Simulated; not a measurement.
## Optical response of GePbSe4 (model structure)

Aim: the dielectric function of GePbSe4 (model structure), and the optical constants that follow from it. The cell was made here by substitution or stacking, whether or not such a phase is known. It was built so: 1 of the 2 Ge atoms of the cell replaced by Pb in the I-4 structure of GeSe2.

Method: DFT, PBE, plane-wave PAW, default files, scalar-relativistic, independent-particle optical response without local fields.

Most raw output is cut from this account.

## 1. Starting point

It takes space group I-4 (No. 82, tetragonal). Conventional cell: a = 5.686 Å, b = 5.686 Å, c = 10.260 Å, α = 90.00°, β = 90.00°, γ = 90.00°. Nearest to Pb lie 4 Se at 2.46 Å. Nearest to Se lie 1 Ge at 2.43 Å and 1 Pb at 2.46 Å. Nearest to Ge lie 4 Se at 2.43 Å. 1 of the 2 Ge atoms of the cell replaced by Pb in the I-4 structure of GeSe2. Farther neighbours and most contacts between anions are not listed.

Coordinates:

```cif
data_structure
_symmetry_space_group_name_H-M 'P 1'
_symmetry_Int_Tables_number 1
_cell_length_a 6.5181
_cell_length_b 6.5181
_cell_length_c 6.5181
_cell_angle_alpha 128.278
_cell_angle_beta 128.278
_cell_angle_gamma 76.176
_cell_volume 165.88
loop_
_atom_site_label
_atom_site_type_symbol
_atom_site_fract_x
_atom_site_fract_y
_atom_site_fract_z
_atom_site_occupancy
Pb1 Pb 0.25000 0.75000 0.50000 1
Se2 Se 0.63800 0.61180 0.50620 1
Se3 Se 0.86820 0.36200 0.97380 1
Se4 Se 0.10560 0.13180 0.49380 1
Se5 Se 0.38820 0.89440 0.02620 1
Ge6 Ge 0.50000 0.50000 0.00000 1
```

## 2. Relaxation

The structure was built or cut out here, so it is relaxed before any spectrum is computed.

This step: DFT, PBE, plane-wave PAW, default files, scalar-relativistic, relaxation.

input.yaml reads:

```yaml
crystal:
  lattice:
    - [-2.84314362, 2.84314362, 5.13018275]
    - [2.84314362, -2.84314362, 5.13018275]
    - [2.84314362, 2.84314362, -5.13018275]
  atoms:
    - { symbol: Pb, position: [0.25, 0.75, 0.5] }
    - { symbol: Se, position: [0.638, 0.6118, 0.5062] }
    - { symbol: Se, position: [0.8682, 0.362, 0.9738] }
    - { symbol: Se, position: [0.1056, 0.1318, 0.4938] }
    - { symbol: Se, position: [0.3882, 0.8944, 0.0262] }
    - { symbol: Ge, position: [0.5, 0.5, 0.0] }
kpoints:
  mp_grid: { grid: [6, 6, 6] }
scf:
  occupations: { method: fermi_dirac, width: 0.05 }
hamiltonian:
  xc: pbe
  pseudopotentials: { kind: paw }
output:
  forces: true
  stress: true
relax:
  f_tol: 0.02
  max_steps: 50
  cell: {}
```

The run is started by

```sh
$ dft run input.yaml --threads 2 --pin off --max-ram 5120MiB --backend cpu --events-out ev --progress --plain --runs-dir out
```

It took 2.5 min on 2 threads of Arm Neoverse V2, shared host; peak memory 0.65 GiB.

Relaxation path:

```
step  energy less that of the first step (eV)  largest force component (eV/Å)  pressure (GPa)  volume (Å³)
   1                                   0.0000                          1.5912            8.16       165.88
   2                                  -1.0639                          0.2711           -0.23       183.62
   3                                  -1.1112                          0.0818           -0.09       193.73
   4                                  -1.1156                          0.0302           -0.07       193.80
   5                                  -1.1196                          0.0305            0.07       194.65
   6                                  -1.1219                          0.0274            0.00       195.40
   7                                  -1.1229                          0.0116            0.04       196.41
   8                                  -1.1231                          0.0028            0.02       197.27
  9*                                  -1.1279                          0.0025            0.05       197.27
  10                                  -1.1281                          0.0025            0.00       198.38
 11*                                  -1.1282                          0.0025            0.00       198.38
```

Relaxation steps marked * repeat the geometry before them on a plane-wave basis chosen anew for their cell, so energy and pressure can jump there.

The run keeps the 4 symmetry operations that it works with, so distortions that break them were not tested.

```
conventional cell, symmetrised  before   after   change
                         a (Å)   5.686   6.201   +9.0 %
                         b (Å)   5.686   6.201   +9.0 %
                         c (Å)  10.260  10.320   +0.6 %
              volume (Å³/atom)   27.65   33.06  +19.6 %
```

The atoms that moved most (Å, as changes of fractional coordinates times the final cell):

```
atom      dx      dy      dz  length
 Se4   0.140   0.109   0.103   0.205
 Se3   0.109  -0.140  -0.103   0.205
 Se5  -0.109   0.140  -0.103   0.205
 Se2  -0.140  -0.109   0.103   0.205
```

The relaxation ends with a largest force component of 0.0025 eV/Å and a pressure of 0.00 GPa.

## 3. Ground state and bands

The self-consistent density comes first; it also tells whether there is a gap, which decides the occupations and the need for a Drude term.

This step: DFT, PBE, plane-wave PAW, default files, scalar-relativistic, ground state.

input.yaml reads:

```yaml
crystal:
  lattice:
    - [-3.1003078321, 3.1003078321, 5.1597654249]
    - [3.1003078321, -3.1003078321, 5.1597654249]
    - [3.1003078321, 3.1003078321, -5.1597654249]
  atoms:
    - { symbol: Pb, position: [0.25, 0.75, 0.5] }
    - { symbol: Se, position: [0.6304530939, 0.5991851168, 0.4661105074] }
    - { symbol: Se, position: [0.8356574135, 0.3695469061, 0.9687320229] }
    - { symbol: Se, position: [0.1330746094, 0.1643425865, 0.5338894926] }
    - { symbol: Se, position: [0.4008148832, 0.8669253906, 0.0312679771] }
    - { symbol: Ge, position: [0.5, 0.5, 0.0] }
kpoints:
  mp_grid: { grid: [5, 5, 5] }
  band_path:
    path:
      - [[0.0, 0.0, 0.0], [0.0, 0.0, 0.5], [-0.18051767, 0.18051767, 0.5], [-0.34025884, 0.34025884, 0.34025884], [0.0, 0.0, 0.0], [0.5, 0.5, -0.5], [0.34025884, 0.65974116, -0.34025884], [0.0, 0.5, 0.0], [0.25, 0.25, 0.25], [0.5, 0.5, -0.18051767], [0.5, 0.5, -0.5]]
      - [[0.0, 0.0, 0.5], [0.25, 0.25, 0.25]]
    npoints: 6
scf:
  occupations: { method: fermi_dirac, width: 0.05 }
  n_extra_bands: 10
hamiltonian:
  xc: pbe
  pseudopotentials: { kind: paw }
output:
  forces: true
  stress: true
  populations: true
  write_bands: true
```

Elapsed: 28 s, on 2 threads; peak memory 0.78 GiB.

Numbers from this step:

```
free energy                  : -38078.6353 eV
Fermi energy                 : 4.985 eV
gap by band count            : 0.6517 eV
electrons                    : 92
symmetry operations          : 4
pressure                     : 0.001622 GPa
volume                       : 198.4 Å³
gap on the path              : 0.5797 eV
least direct gap on the path : 0.6517 eV
```

There is a gap, 0.58 eV on the path, so no carriers' term is needed. The cell is left with a pressure of 0.0 GPa after its relaxation.

The electronic bands at the labelled points (eV, zero at the Fermi level; v1 is the highest filled band, c1 the lowest empty one):

```
    point     v4     v3     v2     v1    c1    c2    c3    c4
        Γ  -1.82  -0.59  -0.59  -0.34  0.31  2.04  2.57  4.04
  halfway  -1.45  -0.99  -0.78  -0.66  0.84  2.10  3.19  3.71
        X  -1.11  -0.99  -0.62  -0.42  0.35  1.74  3.36  3.69
  halfway  -1.15  -1.03  -0.64  -0.46  0.40  1.78  3.42  3.78
        Y  -1.27  -1.12  -0.67  -0.56  0.51  1.86  3.29  3.72
  halfway  -1.39  -1.22  -0.90  -0.52  0.57  1.91  2.92  3.53
        S  -1.55  -1.07  -0.98  -0.48  0.58  1.90  2.79  3.41
  halfway  -1.47  -1.07  -0.86  -0.54  0.92  2.21  3.10  3.60
        Γ  -1.82  -0.59  -0.59  -0.34  0.31  2.04  2.57  4.04
  halfway  -1.83  -1.18  -0.75  -0.75  0.58  1.94  3.05  3.38
        Z  -1.92  -1.72  -0.75  -0.75  0.24  1.60  2.71  2.71
  halfway  -1.74  -1.44  -0.82  -0.66  0.35  1.70  2.74  2.92
       S1  -1.55  -1.07  -0.98  -0.48  0.58  1.90  2.79  3.41
  halfway  -1.42  -1.04  -0.96  -0.45  0.73  2.04  3.04  3.74
        N  -1.29  -1.14  -0.89  -0.51  0.81  2.14  3.42  3.72
  halfway  -1.17  -0.98  -0.80  -0.59  0.67  1.89  3.48  3.67
        P  -0.99  -0.90  -0.77  -0.76  0.62  1.78  3.31  3.59
  halfway  -1.10  -1.00  -0.70  -0.55  0.51  1.78  3.40  3.73
       Y1  -1.27  -1.12  -0.67  -0.56  0.51  1.86  3.29  3.72
  halfway  -1.62  -1.37  -0.73  -0.72  0.43  1.77  2.83  3.06
        Z  -1.92  -1.72  -0.75  -0.75  0.24  1.60  2.71  2.71
jump to X  -1.11  -0.99  -0.62  -0.42  0.35  1.74  3.36  3.69
  halfway  -1.06  -0.97  -0.68  -0.59  0.50  1.76  3.34  3.64
        P  -0.99  -0.90  -0.77  -0.76  0.62  1.78  3.31  3.59
```

## 4. Spectrum

With the density converged, the vertical transitions are summed over the zone.

This step: DFT, PBE, plane-wave PAW, default files, scalar-relativistic, independent-particle optical response without local fields.

input.yaml, the sections that differ from step 3:

```yaml
kpoints:
  mp_grid: { grid: [5, 5, 5] }
scf:
  occupations: { method: fixed }
output:
  optics:
    e_range: [0, 30]
    de: 0.05
    sigma: 0.15
    nscf_kmesh: { grid: [6, 6, 6] }
    bands: auto
# crystal, hamiltonian: as in step 3
```

The job ended after 10 min (2 threads; peak memory 3.4 GiB; 18 min of CPU time).

Numbers from this step:

| Quantity | Value |
| --- | --- |
| electronic dielectric constant ε∞, mean over x, y and z (by symmetry where fewer were run) | 12.00 |
| absorption onset, first axis (α over 10⁴ cm⁻¹, or the direct gap if that lies higher) | 0.8239 eV |
| main peak of Im epsilon, first axis | 2.646 eV |
| centre of weight of the strongest loss peak in the window | 16.26 eV |
| photocurrent from vertical transitions in a film 500 nm thick on a perfect mirror (two passes), AM1.5G, no front reflection, all carriers collected | 55.25 mA/cm² |
| least direct gap on the mesh | 0.6517 eV |
| bands summed | 215 |
| spectra valid up to | 46.89 eV |
| program's estimate of the k-sum error in Im epsilon | 0.12 % |
| electrons in the f-sum | 52.15 |

The Im ε has structure finer than the step of the table below, so its rows give means over 1 eV, whole bins alone (the curve runs from 0 to 30 eV). Peaks (eV: height): E ∥ x or y 1.1: 12.3, 2.6: 12.4, 4.3: 10.1; E ∥ z 1.1: 14.1, 2.5: 10.2, 4.5: 7.98.

The Im ε by photon energy; means over each step:

| photon energy (eV) | E ∥ x or y | E ∥ z |
| --- | --- | --- |
| 1 | 5.60 | 7.50 |
| 2 | 5.75 | 5.51 |
| 3 | 7.06 | 5.92 |
| 4 | 6.86 | 5.80 |
| 5 | 9.12 | 5.85 |
| 6 | 6.99 | 5.10 |
| 7 | 4.15 | 3.54 |
| 8 | 3.83 | 4.25 |
| 9 | 2.62 | 3.42 |
| 10 | 1.77 | 2.13 |
| 11 | 1.47 | 2.26 |
| 12 | 1.00 | 1.70 |
| 13 | 0.884 | 0.972 |
| 14 | 0.700 | 0.669 |
| 15 | 0.487 | 0.523 |
| 16 | 0.387 | 0.409 |
| 17 | 0.324 | 0.342 |
| 18 | 0.272 | 0.292 |
| 19 | 0.225 | 0.250 |
| 20 | 0.260 | 0.319 |
| 21 | 0.282 | 0.300 |
| 22 | 0.187 | 0.185 |
| 23 | 0.136 | 0.137 |
| 24 | 0.121 | 0.126 |
| 25 | 0.122 | 0.124 |
| 26 | 0.115 | 0.108 |
| 27 | 0.115 | 0.116 |
| 28 | 0.123 | 0.123 |
| 29 | 0.129 | 0.153 |

Re ε against photon energy:

```csv
photon energy (eV),E ∥ x or y,E ∥ z
0,11.9,12.2
1,19.1,16.4
2,6.53,5.87
3,1.80,1.51
4,8.86,5.49
5,2.11,0.801
6,-1.81,1.12
7,-0.837,0.714
8,-1.06,0.728
9,-1.83,-0.891
10,-0.789,-0.612
11,-0.816,-0.0892
12,-0.555,-1.17
13,-0.495,-0.766
14,-0.152,-0.318
15,-0.0577,-0.0893
16,0.0637,0.0677
17,0.216,0.193
18,0.278,0.279
19,0.405,0.408
20,0.558,0.589
21,0.467,0.435
22,0.530,0.506
23,0.542,0.531
24,0.644,0.637
25,0.686,0.675
26,0.715,0.716
27,0.755,0.766
28,0.780,0.783
29,0.799,0.815
30,0.802,0.793
```

The refractive index n and extinction k by photon energy:

```
photon energy (eV)  n, E ∥ x or y  k, E ∥ x or y  n, E ∥ z  k, E ∥ z
                 0           3.45              0       3.5         0
                 2           2.63          0.607      2.50     0.603
                 4           3.19           1.14      2.67      1.29
                 6           1.72           2.19      1.80      1.46
                 8           1.21           1.59      1.62      1.38
                10          0.747           1.16     0.838      1.15
                12          0.536          0.918     0.618      1.25
                14          0.546          0.671     0.483     0.742
                16          0.470          0.396     0.493     0.419
                18          0.576          0.231     0.582     0.245
                20          0.765          0.165     0.791     0.191
                22          0.737          0.117     0.721     0.117
                24          0.806         0.0743     0.802    0.0764
                26          0.849         0.0727     0.849    0.0661
                28          0.886         0.0708     0.887    0.0665
                30          0.897         0.0604     0.893    0.0680
```

Values under 1 per cm are given as 1. The absorption coefficient by photon energy:

```csv
photon energy (eV),E ∥ x or y (1/cm),E ∥ z (1/cm)
0.00,1,1
1.00,79634,1.4e5
2.00,1.2e5,1.2e5
3.00,4.8e5,4.7e5
4.00,4.6e5,5.2e5
5.00,1.0e6,7.9e5
6.00,1.3e6,8.9e5
7.00,1.1e6,8.0e5
8.00,1.3e6,1.1e6
9.00,1.4e6,1.4e6
10.00,1.2e6,1.2e6
11.00,1.2e6,1.2e6
12.00,1.1e6,1.5e6
13.00,1.2e6,1.3e6
14.00,9.5e5,1.1e6
15.00,7.7e5,8.5e5
16.00,6.4e5,6.8e5
17.00,5.2e5,5.5e5
18.00,4.2e5,4.5e5
19.00,3.6e5,3.8e5
20.00,3.3e5,3.9e5
21.00,3.8e5,3.9e5
22.00,2.6e5,2.6e5
23.00,1.8e5,1.8e5
24.00,1.8e5,1.9e5
25.00,1.8e5,1.9e5
26.00,1.9e5,1.7e5
27.00,1.9e5,1.9e5
28.00,2.0e5,1.9e5
29.00,2.0e5,2.4e5
30.00,1.8e5,2.1e5
```

The reflectivity at normal incidence has structure finer than the step of the table below, so its rows give means over 1 eV, whole bins alone (the curve runs from 0 to 30 eV). Peaks (eV: height): E ∥ x or y 1.1: 42.0, 2.7: 40.3, 6.1: 44.6, 9.1: 44.3, 13.1: 33.2, 14.7: 31.5; E ∥ z 1.1: 42.8, 2.6: 36.6, 4.7: 33.8, 6.5: 30.8, 9.7: 33.9, 12.2: 41.9, 13.0: 40.3.

Reflectivity at normal incidence against photon energy; means over each step:

```csv
photon energy (eV),E ∥ x or y (%),E ∥ z (%)
1,36.7,37.9
2,29.5,27.5
3,29.3,26.7
4,30.7,27.2
5,36.9,28.8
6,41.4,27.4
7,35.1,23.1
8,33.4,26.4
9,41.5,31.3
10,34.2,28.3
11,33.8,23.4
12,32.8,39.3
13,29.4,36.4
14,24.8,31.3
15,25.1,25.0
16,18.0,18.7
17,11.5,12.5
18,8.55,8.36
19,4.93,4.97
20,2.87,3.23
21,4.10,4.90
22,2.90,3.36
23,2.36,2.48
24,1.30,1.36
25,1.01,1.10
26,0.801,0.787
27,0.595,0.554
28,0.491,0.470
29,0.476,0.494
```

From ε follow the optical constants at some laser and lamp lines:

| wavelength (nm) | n xy | k xy | R (%) xy | 1/α xy | n z | k z | R (%) z | 1/α z |
| --- | --- | --- | --- | --- | --- | --- | --- | --- |
| 1064 | 3.92 | 1.565 | 41.2 | 54 nm | 3.58 | 1.943 | 42.1 | 44 nm |
| 800 | 3.07 | 1.173 | 31.5 | 54 nm | 2.64 | 1.088 | 26.8 | 59 nm |
| 532 | 3.53 | 0.843 | 33.5 | 50 nm | 3.33 | 1.007 | 32.6 | 42 nm |
| 450 | 2.72 | 2.049 | 39.7 | 17 nm | 2.39 | 1.801 | 35.1 | 20 nm |
| 405 | 1.99 | 1.454 | 28.0 | 22 nm | 1.85 | 1.478 | 28.2 | 22 nm |
| 365 | 2.24 | 0.618 | 17.7 | 47 nm | 2.04 | 0.491 | 13.9 | 59 nm |
| 248 | 2.49 | 2.019 | 38.7 | 9.8 nm | 1.80 | 1.563 | 30.0 | 13 nm |

In reflection the computed colour is faintly blue: x = 0.272, y = 0.309, luminous reflectivity 30 %.

The f-sum over the summed bands holds 52.2 of the cell's 92 electrons outside the frozen cores, 66 of which lie in bands more than 12 eV below the Fermi level, whose transitions come at higher energies. Up to 30 eV the strength has a mean oscillator energy of 4.7 eV, well above the main peak, so higher transitions carry much of it.

## 5. Static response with local fields

A static field by perturbation theory: the induced potential is included, and the Born charges come with it.

This step: DFT, PBE, plane-wave PAW, default files, scalar-relativistic, static field response by perturbation theory with local fields.

Changes to input.yaml since step 4:

```diff
@@ -19,8 +19,2 @@
   pseudopotentials: { kind: paw }
-output:
-  optics:
-    e_range: [0, 30]
-    de: 0.05
-    sigma: 0.15
-    nscf_kmesh: { grid: [6, 6, 6] }
-    bands: auto
+dielectric: {}
```

It took 15 min on 2 threads; peak memory 4.7 GiB.

Read-outs, printed or worked out from the files:

| Property | Result |
| --- | --- |
| electronic dielectric constant ε∞, mean over x, y and z (by symmetry where fewer were run) | 10.01 |

ε∞ with local fields:

```
 9.31  0.00  0.00
 0.00  9.31  0.00
 0.00  0.00 11.39
```

Diagonal elements. Born, by row:

| atom | Z*xx (e) | Z*yy (e) | Z*zz (e) |
| --- | --- | --- | --- |
| Pb1 | 3.074 | 3.074 | 3.947 |
| Se2 | -1.811 | -1.007 | -1.731 |
| Se3 | -1.007 | -1.811 | -1.731 |
| Se4 | -1.811 | -1.007 | -1.731 |
| Se5 | -1.007 | -1.811 | -1.731 |
| Ge6 | 2.562 | 2.562 | 2.975 |

The principal values of the ε∞ with local fields are 9.31, 9.31 and 11.39.

## 6. Outcome

```json
{
  "gap on the path": "0.580 eV",
  "least direct gap on the path": "0.652 eV",
  "electronic dielectric constant ε∞, mean over x, y and z (by symmetry where fewer were run) (independent particles)": "12.0",
  "absorption onset, first axis (α over 10⁴ cm⁻¹, or the direct gap if that lies higher)": "0.824 eV",
  "main peak of Im epsilon, first axis": "2.65 eV",
  "centre of weight of the strongest loss peak in the window, first axis": "16.3 eV",
  "photocurrent from vertical transitions in a film 500 nm thick on a perfect mirror (two passes), AM1.5G, no front reflection, all carriers collected": "55.3 mA/cm²",
  "electronic dielectric constant ε∞, mean over x, y and z (by symmetry where fewer were run) (static response with local fields)": "10.0"
}
```

In words: At this level (PBE, independent particles) GePbSe4 has a mean ε∞ = 12.0 (10.0 with local fields) and n = 4.01 at 1550 nm (E ∥ x); absorption sets in near 0.8 eV, and Im ε peaks at 2.6 eV (E ∥ x). The cell grew by 19.6 % in volume. The gap is indirect (0.58 eV), so absorption without phonons can begin only at the direct gap of 0.65 eV. The absorption coefficient passes 10⁴ cm⁻¹ at 0.82 eV, in the infrared, so it absorbs across the visible. The strongest loss structure up to 30 eV has its centre of weight at 16.3 eV; a free-electron gas of the 52.2 electrons in the f-sum would put its plasmon at 19.0 eV. Distinct maxima of Im ε, read by a parabola through the highest points, lie at 1.17 eV (12), 2.65 eV (12), 4.29 eV (10) and 4.98 eV (10) for E ∥ x or y. The f-sum over the summed bands holds 52.2 of the cell's 92 electrons outside the frozen cores, 66 of which lie in bands more than 12 eV below the Fermi level, whose transitions come at higher energies. Up to 30 eV the strength has a mean oscillator energy of 4.7 eV, well above the main peak, so higher transitions carry much of it. In reflection the computed colour is faintly blue: x = 0.272, y = 0.309, luminous reflectivity 30 %. In the base spectrum excitons and phonon-assisted transitions are missing, and so are local fields; PBE gaps are as a rule too small, which pulls the onset down and ε∞ up, while the missing spin-orbit coupling works the other way with such heavy atoms. In the base run ε includes the program's bounded estimate of what the bands above those summed add. Spin-orbit coupling is left out although heavy atoms are present. The cell grew by 20 % in the relaxation, which can come from the guessed start or, where layers or molecules are weakly bound, from the missing dispersion term; a larger cell lowers ε.

[Logs are printed without paths, hosts, clocks, repeated set-up lines and the standing remarks that a program may print on its own settings, such as how far it seeks lower states.]

[Hosts, paths, dates, database ids (printed as entryN), source tags and the programs' standing remarks are cut or masked in the printed files.]
